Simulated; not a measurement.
# Charge state 0 of V_Sn in SnO2 (P4_2/mnm), part 2 of 2

Aim: the structure, spin and electronic states of V_Sn in SnO2 (P4_2/mnm) with charge 0. The model is a cell of 72 host atoms with 1 Sn taken out.

Plane-wave PAW DFT, PBEsol; relaxation and single points of a defect supercell.

So far: Set-up; Relaxing the atoms, PBEsol.

### Step 3. Single point on the relaxed structure

Level of this step: plane-wave PAW DFT, PBEsol; single point of a neutral defect supercell on the structure relaxed with PBEsol; PAW set soft_1.

Defect states can disperse in a cell of this size, so the energy is taken again at a 2×2×2 shifted mesh, on the relaxed structure. This run also reports how far each state near the gap is spread, and the spin density at the nuclei.

The sampling is now a 2×2×2 shifted mesh.

The input, q0_M2.point/input.yaml:

```yaml
crystal:
  checkpoint: "../q0_M2.relax.run"
  host: checkpoint
basis:
  ecutwfc: 420
  xc_grid: 2
hamiltonian:
  xc: pbesol
  pseudopotentials: { kind: paw, paw: { folder: soft_1 }, xc_functional: pbe }
kpoints:
  mp_grid: { grid: [2, 2, 2], shift: [0.5, 0.5, 0.5] }
magnetization:
  spin_polarized: true
  initial_magnetization: 2
  spin_locking: { lock_magnetization: hard }
scf:
  occupations: { method: fermi_dirac, width: 0.01 }
  max_iter: 80
output:
  forces: true
  eigenvalues: true
  charged_corrections:
    epsilon: [4.6, 4.6, 4.91]
    static_epsilon: [13.48, 13.48, 10.41]
    defect_position: [0.5, 0.5, 0.666667]
  eigenstates: { localisation: true }
  populations: true
  efg: {}
  band_densities: [{ bands: [v1, v1] }, { bands: [c1, c1] }]
  write_density: true
  write_potential: true
  volumetric_format: npy
checkpoint:
  read: "../q0_M2.relax.run"
  write: "../q0_M2.point.run"
  compress: false
  write_wavefunctions: false
  write_every: 100000
```

On the command line:

```bash
> dft run input.yaml --threads 4 --pin off --max-ram 15073MiB --backend cpu --events-out ev --progress --plain --runs-dir out
```

Numbers of over 12 decimals in the logs are rounded to 6 here.

Log:

```text
[...]
crystal.checkpoint: the structure is that of <dir>, a `relax` run, at its step 13: its result, under pbesol at a charge of 0 e; 71 atoms read, 0 with a starting moment; crystal.structure_sha256 for this input is
Sn: output.efg is read without spin–orbit coupling, which moves field gradients at and beside such atoms by some per cent and up to a factor of two; PAW files take it under magnetization.noncollinear and magnetization.spin_orbit
[...]
Crystal: 71 atoms, lattice volume = 876.309 Å³
Basis set: ecut = 420 eV, 17113 PW (Γ), exchange–correlation on 128×128×144 points (8 copies of the dense FFT grid, shifted against one another)
Bands: 377, of which v1, the nominal top of the filled ones, is band 305 counted from 1 (304 counted from 0)
Symmetry: 1 space group operations
[...]
k-points: 4 of 8 (time reversal used)
[...]
Stability of the state it starts from, as read at its close in the collinear treatment: not read negative (Ritz values of 1 − χ₀K, real part plus size of imaginary part, from 0.48 to 0.53, by its mixing steps under no symmetry); [...]
Starting moments: Σ|m| = 2 μB on 71 of 71 sites; this step starts from the density that it was given
[...]
iter 1 solved again at ethr=3.87e-6 eV; its pass at ethr=3.10e-3 eV (dr2=2.36e-2 eV) is discarded
[...]
SCF iter  24: F=-163756.104066 eV  HF=-163756.104066 eV  |F-HF|=5.82e-10  |Δ(HF+E_count)|=   1.17e-8  Δρ=7.17e-7 (↑4.59e-7 ↓7.17e-7)  dr2=3.22e-9  dr2_m=1.75e-9  M=2.000 μB ∫|m|=3.755 μB  ethr=5.88e-12  ⟨swp⟩=7.0  Hψ=16831  notcnv=0
SCF 1 converged in 24 iterations: F = -163756.104066 eV  dr2 = 3.22e-9
[...]
SCF converged after 24 iterations
[...]
Magnetization: 2.0000 μB (306.0000 up, 304.0000 down)
Absolute magnetization: 3.7723 μB (∫|ρ↑−ρ↓|, with the PAW one-centre terms)
[...]
Per-site moments (μB) at R_I (Å): [(-0.000130844, 0.851769), (-2.1467712489785723e-6, 0.850900), (0.00257213, 0.852089), [... 68 left out ...]
Free energy (F): -163756.104066 eV
[...]
Internal energy: -163756.103807 eV  (E = F + TS)
E sigma→0 (E₀):  -163756.103937 eV
Entropy (-TS):   -0.000259 eV (-0.004 meV/atom)
Fermi energy:    8.450339 (↑ 8.449562, ↓ 8.450346) eV
[...]
--- Forces (eV/Å), atoms counted from 1 ---
  atom   1  Sn     0.00007310     0.00379912    -0.00115433
  atom   2  Sn     0.01422253    -0.00363797     0.04072285
  [... 15 atoms left out ...]
  atom  18  O     -0.04920784    -0.01609141     0.03166207
  [... 9 atoms left out ...]
  atom  28  O      0.03382477     0.02063736    -0.01650501
  [... 5 atoms left out ...]
  atom  34  O     -0.03833302     0.00802526    -0.02704733
  [... 1 atom left out ...]
  atom  36  O     -0.00966405    -0.00044484    -0.00252532
  [... 10 atoms left out ...]
  atom  47  O     -0.02322674    -0.01280680     0.01713558
  [... 3 atoms left out ...]
  atom  51  O      0.01028664     0.01321691     0.00609229
  [... 1 atom left out ...]
  atom  53  O      0.04798932    -0.00695657    -0.01893498
  [... 2 atoms left out ...]
  atom  56  Sn    -0.04247431     0.01434974     0.01768549
  [... 5 atoms left out ...]
  atom  62  Sn    -0.01255780    -0.00248650    -0.00447047
  [... 5 atoms left out ...]
  atom  68  O      0.02028002    -0.02419864     0.00246128
  [... 3 atoms left out ...]
  max |Σ_I F_I| component: 1.32e-5 eV/Å
--- PAW observables at the nuclei: V_zz in 10²¹ V/m², potentials from the cell's mean, atoms counted from 1 ---
  [... 34 lines on atoms farther from the defect left out ...]
  atom  18  O  V_zz =    -5.672888   η = 0.3498   by run symmetry: allowed
            electrostatic potential = -625.686999 V   contact ρ = 2151.337350 e/Å³   contact ρ_s (e/Å³): all electrons +0.340233, valence +0.990008
  [... 18 lines on atoms farther from the defect left out ...]
  atom  28  O  V_zz =    -7.678150   η = 0.3823   by run symmetry: allowed
[...]
atom  34  O  V_zz =    +5.676999   η = 0.9252   by run symmetry: allowed
[...]
atom  36  O  V_zz =   -10.460758   η = 0.1823   by run symmetry: allowed
[...]
atom  47  O  V_zz =   -13.107193   η = 0.7255   by run symmetry: allowed
[...]
atom  51  O  V_zz =   -10.290143   η = 0.1090   by run symmetry: allowed
[...]
atom  53  O  V_zz =   -10.760776   η = 0.3787   by run symmetry: allowed
[...]
atom  56  Sn V_zz =    -4.197024   η = 0.9104   by run symmetry: allowed
[...]
atom  62  Sn V_zz =    -4.256914   η = 0.7835   by run symmetry: allowed
[...]
atom  68  O  V_zz =    -8.257234   η = 0.9057   by run symmetry: allowed
[...]
--- Band table (eV; the first three rows and the last of 8) ---
[...]
[... further k-points left out ...]
--- Löwdin populations: 71 sites ---
  site symbol       q [e]    m [muB]
     0     Sn     12.2846    -0.0015
     1     Sn     12.2851    -0.0008
  [... 15 atoms left out ...]
    17      O      6.6038     0.4657
  [... 9 atoms left out ...]
    27      O      6.6328     0.3699
  [... 5 atoms left out ...]
    33      O      6.6479     0.1587
  [... 1 atom left out ...]
    35      O      6.7854     0.0124
  [... 10 atoms left out ...]
    46      O      6.5413     0.6262
  [... 3 atoms left out ...]
    50      O      6.7833     0.0178
  [... 1 atom left out ...]
    52      O      6.5867     0.4867
  [... 2 atoms left out ...]
    55     Sn     12.2728    -0.0160
  [... 5 atoms left out ...]
    61     Sn     12.2744    -0.0216
  [... 5 atoms left out ...]
    67      O      6.5382    -0.5539
  [... 3 atoms left out ...]
  spilling = 0.004870 (of n_electrons = 610.000000)
--- Band densities, each state counted as filled ---
  window                                       electrons  max residual (eV)  cut levels
  bands: [v1, v1]                    1.000000 + 1.000000             1.1e-5           0
  bands: [c1, c1]                    1.000000 + 1.000000             1.6e-5           0
```

It took 6.4 min on 4 threads of Arm Neoverse V2, shared host; peak memory 6.2 GiB; 25 min of CPU time.

Reading the cycles: dr2 is the Hartree energy of the density residual (eV), the measure of convergence; HF is the Harris–Foulkes estimate of the energy, which meets the free energy F at convergence.

Under PBEsol at a 2×2×2 shifted mesh the largest force component on this structure is 0.05 eV/Å.

States next to the filling edge at the first k-point, on the run's own zero (eigenstates.tsv). The participation number counts the atoms that a state is spread over, of 71; bands count from 0.

```csv
spin,band,energy (eV),occupation,participation,largest share on,share
down,298,8.097,1.00,25.2,O18,0.12
down,299,8.165,1.00,19.6,O34,0.15
down,300,8.235,1.00,14.8,O28,0.13
down,301,8.299,1.00,11.3,O28,0.19
down,302,8.336,1.00,9.4,O34,0.23
down,303,8.382,1.00,15.5,O28,0.15
down,304,8.522,0.00,9.4,O28,0.18
down,305,8.618,0.00,7.0,O53,0.24
down,306,8.697,0.00,7.5,O47,0.25
down,307,10.814,0.00,68.7,O18,0.02
down,308,12.182,0.00,48.5,Sn44,0.04
up,300,8.003,1.00,31.5,O41,0.07
up,301,8.027,1.00,31.2,O36,0.09
up,302,8.072,1.00,21.9,O34,0.14
up,303,8.164,1.00,12.8,O28,0.19
up,304,8.253,1.00,7.9,O68,0.24
up,305,8.322,1.00,21.9,O68,0.17
up,306,8.569,0.00,4.1,O68,0.47
up,307,10.780,0.00,68.6,Sn37,0.02
up,308,12.155,0.00,48.7,Sn26,0.04
up,309,12.319,0.00,52.3,Sn14,0.04
up,310,12.456,0.00,57.7,Sn7,0.04
```

Under PBEsol at the first k-point of a 2×2×2 shifted mesh, the highest filled state is spin down, spread over 15 of 71 atoms, and the lowest empty one, 0.14 eV above it, is spin down, spread over 9 of 71 atoms.

Löwdin populations of the atoms near the centre, and their excess over far atoms of the same element, which can also hold differences between inequivalent host sites (the log counts sites from 0):

```csv
atom,distance from the centre (Å),electrons,excess
O68,2.06,6.538,-0.248
O18,2.07,6.604,-0.183
O28,2.12,6.633,-0.154
O34,2.15,6.648,-0.139
O53,2.20,6.587,-0.200
O47,2.29,6.541,-0.245
Sn56,3.18,12.273,-0.010
Sn62,3.20,12.274,-0.009
```

The largest moments in the atoms' spheres: O47 0.53, O68 -0.47, O53 0.41, O18 0.41, O28 0.31, O48 0.14 μB.

Isotropic hyperfine couplings from the contact spin densities (Fermi contact term with core polarisation, no dipolar part), the largest:

```csv
atom,isotope,distance from the centre (Å),contact spin density (e/Å³),A (MHz)
Sn62,119Sn,3.20,-1.47,182.5
Sn43,119Sn,3.77,-1.07,133.2
Sn56,119Sn,3.18,-1.06,131.1
Sn7,119Sn,3.73,-1.04,128.8
Sn13,119Sn,3.70,-0.955,118.6
Sn61,119Sn,3.71,0.942,-117.0
Sn67,119Sn,3.72,0.930,-115.5
Sn49,119Sn,3.75,-0.896,111.2
Sn25,119Sn,3.71,-0.687,85.3
Sn31,119Sn,3.71,-0.367,45.6
```

Spin density in the ab plane at fractional z = 0.667, through the centre, with atoms of Sn and O within 0.45 Å of it.

Ten even steps from '_' (-9.58 × 1e-1 e/Å³) to '@' (6.37 × 1e-1 e/Å³), each cell a mean:
```
********************************************++++******
******************************************++++++******
****************************************++++++++******
******************************************++++++++++**
******************************++++++********++++++++**
****************************++++++++++******++++++++**
**************************++++++++==++****************
**************************++++++::__==++++++**********
****************************++++==--__--++++++********
******************************++**++====++++**********
**********************************++++++++++**********
**********************************++++++++************
******************************************************
******************************************************
****************##@@%%********************************
****************##@@%%********************************
******************@@%%**********************++********
******************************************************
******************************************************
******************************************************
******************************************************
******************************************************
******************************************************
******************************************************
```
Columns run along a (9.5 Å), rows up along b (9.5 Å). Atoms in or near the plane, at fractional coordinates: Sn at (0.00, 0.00), O at (0.15, 0.15), O at (0.35, 0.34), Sn at (0.00, 0.50), O at (0.15, 0.65), O at (0.34, 0.85), Sn at (0.50, 0.00), O at (0.65, 0.15), O at (0.85, 0.34), O at (0.65, 0.65), O at (0.85, 0.85).

Electrostatic potential energy in the ab plane at fractional z = 0.667, through the centre, with atoms of Sn and O within 0.45 Å of it. With pseudopotentials it is smooth inside the atoms' cores, unlike the true potential.

Ten even steps from '0' (-29 eV) to '9' (18 eV), each cell a mean:
```
952689999862487258999998527
224789998665222478999976642
567889972016666788999610376
888898860005888889888400178
999988873138999999888611589
999988888889999998888888999
998646888899999974578889999
995001788999999830038889999
884001799999999830038898888
356436999999999974479998764
424789999999999999999998623
952689999999999999999997439
942689999999999999999998427
225789999889999999999987632
567889985127999999999721376
888888871004999999998400178
999988873016999999888610389
999988888679999999888877899
998646888899999975578888999
996001788899999830048889999
885001799988878720048998888
356436999887434653489998864
423789999873253268999998623
962689999862698348999998528
```
Columns run along a (9.5 Å; values clipped at the 3rd and 97th percentile), rows up along b (9.5 Å). Atoms in or near the plane, at fractional coordinates: Sn at (0.00, 0.00), O at (0.15, 0.15), O at (0.35, 0.34), Sn at (0.00, 0.50), O at (0.15, 0.65), O at (0.34, 0.85), Sn at (0.50, 0.00), O at (0.65, 0.15), O at (0.85, 0.34), O at (0.65, 0.65), O at (0.85, 0.85).

Valence density in the ab plane at fractional z = 0.667, through the centre, with atoms of Sn and O within 0.45 Å of it. It is the smooth field of the valence electrons, not physical close to the nuclei.

Ten even steps from '0' (0 e/Å³) to '9' (11 e/Å³), each cell a mean:
```
841000000001476200000000026
210000000000121000000000001
000000002420000000000133100
000000013641000000000156300
000000001320000000000023100
000000000000000000000000000
000110000000000001100000000
001452000000000014410000000
001462000000000025510000000
000111000000000001100000000
420000000000000000000000013
951000000000000000000000028
740000000000000000000000026
210000000000000000000000001
000000001220000000000023100
000000002651000000000156300
000000001331000000000034200
000000000000000000000000000
000110000000000001100000000
001352000000000025410000000
001463000000000025510000000
000111000000000011100000000
420000000000243100000000003
951000000001597200000000027
```
Columns run along a (9.5 Å), rows up along b (9.5 Å). Atoms in or near the plane, at fractional coordinates: Sn at (0.00, 0.00), O at (0.15, 0.15), O at (0.35, 0.34), Sn at (0.00, 0.50), O at (0.15, 0.65), O at (0.34, 0.85), Sn at (0.50, 0.00), O at (0.65, 0.15), O at (0.85, 0.34), O at (0.65, 0.65), O at (0.85, 0.85).

### Step 4. Summary of results

* charge: 0
* total moment: 2.00 μB, locked in the input
* energy gained in the first finished relaxation of this state as set up: 1.81 eV, from the randomly displaced start
* largest displacement from the ideal sites: 0.32 Å
* atoms nearest to the centre: O 2.06, O 2.07, O 2.12, O 2.15, O 2.20, O 2.29 Å
* highest filled state at the first k-point: spin down, spread over 15 of 71 atoms
* lowest empty state at the first k-point: 0.14 eV above it, spin down, spread over 9 of 71 atoms
* largest moment in an atom's sphere: 0.53 μB on O47
* largest contact hyperfine coupling: 182 MHz (119Sn, Sn62)

At charge 0 the cell relaxes by 1.81 eV from its start (a figure that depends in part on that start) in its first finished relaxation; after the last one (PBEsol) atoms stand up to 0.32 Å from the ideal sites; at the first k-point the highest filled state is spread over 15 of 71 atoms and the lowest empty one lies 0.14 eV above it. The energy fell by 1.811 eV from the randomly displaced start; against the sites as typed, O47 ends farthest off, by 0.32 Å, once the mean shift is taken out. Limits: PBEsol makes the gap too small and tends to spread out bound carriers; spin–orbit coupling, which can matter with heavy atoms, is left out.

[Logs are printed without paths, hosts, clocks, repeated set-up lines and the standing remarks that a program may print on its own settings, such as how far it seeks lower states.]

[Hosts, paths, dates, database ids (printed as entryN), source tags and the programs' standing remarks are cut or masked in the printed files.]

[A defect's name tells the site on which it was built; relaxed atoms can leave that site.]

[For some hosts the program warned that the k-mesh of the response run may be too coarse for force constants and the static dielectric constant; such warnings are not shown here.]
